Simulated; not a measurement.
**Where C_i (6-fold void) puts its levels in the gap of C (Fd-3m)**

Charge states of C_i (6-fold void) in C (Fd-3m), set against the band edges. Model: a cell of 128 host atoms with 1 C put in.

Calculated with an electronic-structure code; place-levels on PBEsol runs: charge-transition levels and formation energies with image-charge correction and potential alignment at the atomic sites.

Experimental background.

“Enhanced Electron Emission Performance and Air‐Surface Stability in ScO‐Terminated Diamond for Thermionic Energy Converters” (2024, pmc:11600692) quotes from earlier work for C, diamond (bulk crystal): band gap (experimental band gap used as input) 5.47 eV [Literature experimental gap used as input, no source or temperature given; indirect gap …].

## 1. The structure

The cell holds 129 atoms: 129 C. Its edges and angles: a = 10.052 Å, b = 10.052 Å, c = 10.052 Å, α = 60.0°, β = 60.0°, γ = 60.0°. It derives from C (space group Fd-3m). Nearest the centre at fractional (0.531, 0.156, 0.656): C129 at 0.00 Å, C78 at 1.47 Å, C72 at 1.47 Å, C70 at 1.47 Å, C79 at 1.47 Å, C77 at 1.47 Å, C71 at 1.47 Å, C48 at 2.31 Å.

Screening for the image-charge correction: ε∞ = 5.87, ε0 = 5.87, from a response run on this crystal (DFPT, PBEsol) at that run's own cell.

The cell's shortest repeat is 10.1 Å.

## 2. What was run first

A transition level is the Fermi level at which two charge states cost the same, so each charge needs its own total energy, at its own relaxed structure.

Each atom starts 0.05 Å or so off its site in a random direction: a symmetric start keeps its symmetry, and would miss off-centre moves and Jahn–Teller distortions. Forces are taken at one point at (¼, ¼, ¼). The cell holds 2 electrons more than the neutral one, with a uniform background that keeps it neutral on the whole.

The sampling was tested on the host first: at the k-points planned (1x1x1 shifted 0.25 0.25 0.25) its energy lies 0.034 eV an atom from the dense-mesh value, so the final energies take a denser sampling.

One state's input; the others differ in charge, spin, start and seed, and in occupations where the table says so.

The input, qm2.relax/input.yaml:

```yaml
crystal:
  lattice:
    - [0.0, 1.7769015, 1.7769015]
    - [1.7769015, 0.0, 1.7769015]
    - [1.7769015, 1.7769015, 0.0]
  atoms:
    - { symbol: C, position: [0.0, 0.0, 0.0] }
    - { symbol: C, position: [0.25, 0.25, 0.25] }
  supercell: [4, 4, 4]
  defects:
    - { interstitial: { symbol: C, position: [0.53125, 0.15625, 0.65625] } }
total_charge: -2
basis:
  ecutwfc: 420
  xc_grid: 2
hamiltonian:
  xc: pbesol
kpoints:
  mp_grid: { grid: [1, 1, 1], shift: [0.25, 0.25, 0.25] }
scf:
  occupations: { method: fixed }
  max_iter: 60
output:
  forces: true
  charged_corrections: { epsilon: 5.87, static_epsilon: 5.87 }
relax:
  f_tol: 0.02
  max_steps: 80
  random_displacement: { amplitude: 0.05, seed: 7004 }
checkpoint:
  write: "../qm2.relax.run"
  compress: false
  write_wavefunctions: true
  write_every: 100000
```

The run is started by

```console
dft run input.yaml --threads 8 --pin off --max-ram 22609MiB --backend cpu --events-out ev --progress --plain --runs-dir out
```

Defect states can disperse in a cell of this size, so the energy is taken again at a 2×2×2 shifted mesh, on the relaxed structure.

The run of this state that the levels use, under PBEsol:

The input, qm2.point/input.yaml:

```yaml
crystal:
  checkpoint: "../qm2.relax.run"
  host: checkpoint
total_charge: -2
basis:
  ecutwfc: 420
  xc_grid: 2
hamiltonian:
  xc: pbesol
kpoints:
  mp_grid: { grid: [2, 2, 2], shift: [0.5, 0.5, 0.5] }
scf:
  occupations: { method: fermi_dirac, width: 0.01 }
  max_iter: 60
output:
  forces: true
  eigenvalues: true
  charged_corrections:
    epsilon: 5.87
    static_epsilon: 5.87
    defect_position: [0.53125, 0.15625, 0.65625]
  eigenstates: { localisation: true }
  populations: true
checkpoint:
  read: "../qm2.relax.run"
  write: "../qm2.point.run"
  compress: false
  write_wavefunctions: false
  write_every: 100000
```

Relaxations under PBEsol at one point at (¼, ¼, ¼); times on 8 threads of Arm Neoverse V2, shared host:

```
charge  moment (μB)  occupations    outcome  steps  largest displacement against the far atoms (Å)     time
    −2            0        fixed  converged     25                                            0.92  3.3 min
    −1            1        fixed  converged     13                                            0.93  4.5 min
     0            0        fixed  converged     20                                            0.93  2.6 min
    +1            1        fixed  converged     14                                            0.93  4.7 min
    +2            0        fixed  converged     19                                            0.93  2.3 min
     0            2        fixed  converged     15                                            0.93  3.9 min
    +2            2        fixed  converged     14                                            0.93  4.5 min
```

Single points under PBEsol at a 2×2×2 shifted mesh; times on 8 threads of Arm Neoverse V2, shared host:

```
charge  moment (μB)  occupations    outcome     time
    −2            0  fermi-dirac  converged     62 s
    −1            1  fermi-dirac  converged  2.8 min
     0            0  fermi-dirac  converged     67 s
    +1            1  fermi-dirac  converged  3.1 min
    +2            0  fermi-dirac  converged     66 s
     0            2  fermi-dirac  converged  2.6 min
    +2            2  fermi-dirac  converged  2.9 min
```

Distances (Å) from C129 to the nearest atoms after relaxation with PBEsol:

```
charge  moment (μB)      1.      2.      3.      4.      5.      6.
    −2            0  C 1.30  C 1.39  C 1.39  C 2.19  C 2.19  C 2.19
    −1            1  C 1.29  C 1.40  C 1.40  C 2.17  C 2.17  C 2.19
     0            0  C 1.28  C 1.40  C 1.40  C 2.16  C 2.16  C 2.19
     0            2  C 1.30  C 1.40  C 1.41  C 2.19  C 2.19  C 2.19
    +1            1  C 1.29  C 1.40  C 1.40  C 2.17  C 2.18  C 2.18
    +2            0  C 1.29  C 1.39  C 1.40  C 2.17  C 2.17  C 2.19
    +2            2  C 1.29  C 1.40  C 1.41  C 2.17  C 2.18  C 2.18
```

## 3. Placing the levels, PBEsol

A charged cell interacts with its images and the background, and its potential has another zero than the host's. place-levels removes the first by a point-charge model, screened by the static dielectric constant since the ions have relaxed around the charge, and the second by comparing potentials at atoms far from the defect.

The host is a run of the defect-free crystal in the same cutoffs, grids and k-points, so that basis and sampling errors cancel in part in the differences. The host is run in a cell of 2 atoms on a matching mesh. Its band edges are searched through the zone by a band path, so the gap is smaller than, or equal to, that on the mesh. Chemical potentials are energies per atom of C (diamond), run with the same functional and cutoff. Carbon is taken as diamond, which semilocal functionals can put about 0.1 eV an atom over graphite.

The input, levels.point.yaml:

```yaml
host:
  run: host.point.run
states: [qm2.point.run, qm1_M1.point.run, q0.point.run, qp1_M1.point.run, qp2.point.run, q0_M2.point.run, qp2_M2.point.run]
geometry_from:
  qm2.point.run: qm2.relax.run
  qm1_M1.point.run: qm1_M1.relax.run
  q0.point.run: q0.relax.run
  qp1_M1.point.run: qp1_M1.relax.run
  qp2.point.run: qp2.relax.run
  q0_M2.point.run: q0_M2.relax.run
  qp2_M2.point.run: qp2_M2.relax.run
  host.point.run: host.relax.run
chemical_potentials:
  C:
    energy: -246.667945
    dataset: <sha256 of the dataset>
epsilon: 5.87
static_epsilon: 5.87
vertical:
  - { from: qm2.point.run, to: qm2.point_neutral.run }
  - { from: qm1_M1.point.run, to: qm1_M1.point_neutral.run }
  - { from: qp1_M1.point.run, to: qp1_M1.point_neutral.run }
  - { from: qp2.point.run, to: qp2.point_neutral.run }
  - { from: qp2_M2.point.run, to: qp2_M2.point_neutral.run }
```

The run is started by

```console
dft place-levels levels.point.yaml -- --threads 8 --pin off --max-ram 22609MiB
```

Numbers of over 12 decimals in the logs are rounded to 6 here.

The program printed:

```text
[... repeated set-up lines and file paths are left out, and long positions are rounded to six places ...]
(+2/+1) 0.000 eV above the valence edge (-0.729 eV without the band-filling correction), 4.018 eV under the conduction edge
(+1/0) 0.852 eV above the valence edge, 3.166 eV under the conduction edge
(0/-1) 3.234 eV above the valence edge, 0.784 eV under the conduction edge
(-1/-2) 4.018 eV above the valence edge (+4.514 eV without the band-filling correction), 0.000 eV under the conduction edge
formation energy of charge +2: +10.759 eV with the Fermi level at the valence edge
formation energy of charge +1: +10.759 eV with the Fermi level at the valence edge
formation energy of charge 0: +11.611 eV with the Fermi level at the valence edge
formation energy of charge -1: +14.846 eV with the Fermi level at the valence edge
formation energy of charge -2: +18.864 eV with the Fermi level at the valence edge
vertical -2 to 0: no energy, since no alignment is typed
  the change from vertical[0].from (qm2.point.run) to vertical[0].to (qm2.point_neutral.run): by its potential at epsilon 5.87 it stands at 0.514 0.261 0.515, with an rms radius of about 2.0 Å (1.1 1.1 1.1 Å across the planes of the cell's vectors); [...]
vertical -1 to 0: no energy, since no alignment is typed
  the change from vertical[1].from (qm1_M1.point.run) to vertical[1].to (qm1_M1.point_neutral.run): by its potential at epsilon 5.87 it stands at 0.551 0.299 0.552, with an rms radius of about 1.7 Å (1.0 1.0 1.0 Å across the planes of the cell's vectors); [...]
vertical +1 to 0: no energy, since no alignment is typed
  the change from vertical[2].from (qp1_M1.point.run) to vertical[2].to (qp1_M1.point_neutral.run): by its potential at epsilon 5.87 it stands at 0.510 0.258 0.758, with an rms radius of about 1.5 Å (0.8 0.9 0.9 Å across the planes of the cell's vectors); [...]
vertical +2 to 0: no energy, since no alignment is typed
  the change from vertical[3].from (qp2.point.run) to vertical[3].to (qp2.point_neutral.run): by its potential at epsilon 5.87 it stands at 0.508 0.256 0.508, with an rms radius of about 1.9 Å (1.1 1.1 1.1 Å across the planes of the cell's vectors); [...]
vertical +2 to 0: no energy, since no alignment is typed
  the change from vertical[4].from (qp2_M2.point.run) to vertical[4].to (qp2_M2.point_neutral.run): by its potential at epsilon 5.87 it stands at 0.511 0.260 0.512, with an rms radius of about 3.1 Å (1.8 1.8 1.8 Å across the planes of the cell's vectors); [...]
  edges by pbesol, gap 4.018 eV; the host is sampled to repeats of 20.10 Å
  the defect's cells are sampled to repeats of 20.10 Å, like sampling
  charge +2: -31835.6797 eV with its correction of +1.698 eV, at epsilon 5.87, aligned at sites: +0.0137 eV, mean over 34 atomic sites at or beyond 5.03 Å from the defect at [0.5313, 0.1563, 0.6563], with +0.008495 for the charge's moments and without [...]
  charge +1: -31822.9065 eV with its correction of +0.464 eV, at epsilon 5.87, aligned at sites: +0.0686 eV, mean over 34 atomic sites at or beyond 5.03 Å from the defect at [0.5313, 0.1563, 0.6563], with +0.000000 for the charge's moments and without [...]
  charge 0: +0.000 eV for its dipole among its images, +0.000 omitted
  charge -1: -31791.8164 eV with its correction of +0.245 eV, at epsilon 5.87, aligned at sites: +0.1507 eV, mean over 34 atomic sites at or beyond 5.03 Å from the defect at [0.5313, 0.1563, 0.6563], with +0.000000 for the charge's moments and without [...]
  charge -2: -31773.8009 eV with its correction of +1.153 eV, at epsilon 5.87, aligned at sites: +0.2148 eV, mean over 34 atomic sites at or beyond 5.03 Å from the defect at [0.5313, 0.1563, 0.6563], with +0.000000 for the charge's moments and without [...]
  charge +2: states[6] (qp2_M2.point.run) stands 0.443 eV higher, with a moment of 2.00 μB against 0.00
  states[6] (qp2_M2.point.run): levels filled in part (TS 0.001 eV): its energy is of no whole electron's
  charge 0: states[2] (q0.point.run) stands 0.215 eV higher, with a moment of 0.00 μB against 2.00
  of states[4] (qp2.point.run): it parts from the run that its charge is read beside by 2 carriers, of which the mean alone is read, by its potential at epsilon 5.87, taken for that of held ions (one typed too small widens it): that is narrow, but one of them [...]
  of states[0] (qm2.point.run): it parts from the run that its charge is read beside by 2 carriers, of which the mean alone is read, by its potential at epsilon 5.87, taken for that of held ions (one typed too small widens it): that is narrow, but one of them [...]
  of states[6] (qp2_M2.point.run): it parts from the run at its places by a charge that spreads by about 1.8 Å along one vector (1.4 Å or more is wide), by its potential at epsilon 5.87, taken for that of held ions (one typed too small widens it), where the [...]
  of vertical[0].from (qm2.point.run): it parts from the run that its charge is read beside by 2 carriers, of which the mean alone is read, by its potential at epsilon 5.87, taken for that of held ions (one typed too small widens it): that is narrow, but one [...]
  of vertical[3].from (qp2.point.run): it parts from the run that its charge is read beside by 2 carriers, of which the mean alone is read, by its potential at epsilon 5.87, taken for that of held ions (one typed too small widens it): that is narrow, but one [...]
  vertical[4].from (qp2_M2.point.run): levels filled in part (TS 0.001 eV): its energy is of no whole electron's
  of vertical[4].from (qp2_M2.point.run): its moments are held at its close (magnetization.spin_locking), by a field of 0.575 eV a Bohr magneton, and its energy and levels are of the state that this holds: a run that lets them go can end lower; [...]
```

Elapsed: 1.6 s, on 8 threads of Arm Neoverse V2, shared host.

(Continued in part 2 of 2.)

[Logs are printed without paths, hosts, clocks, repeated set-up lines and the standing remarks that a program may print on its own settings, such as how far it seeks lower states.]

[Hosts, paths, dates, database ids (printed as entryN), source tags and the programs' standing remarks are cut or masked in the printed files.]

[Where a table of states has a column of steps, it counts the stored structures, which are thinned; the runs took as many ionic steps or more.]

[A defect's name tells the site on which it was built; relaxed atoms can leave that site.]

[For some hosts the program warned that the k-mesh of the response run may be too coarse for force constants and the static dielectric constant; such warnings are not shown here.]
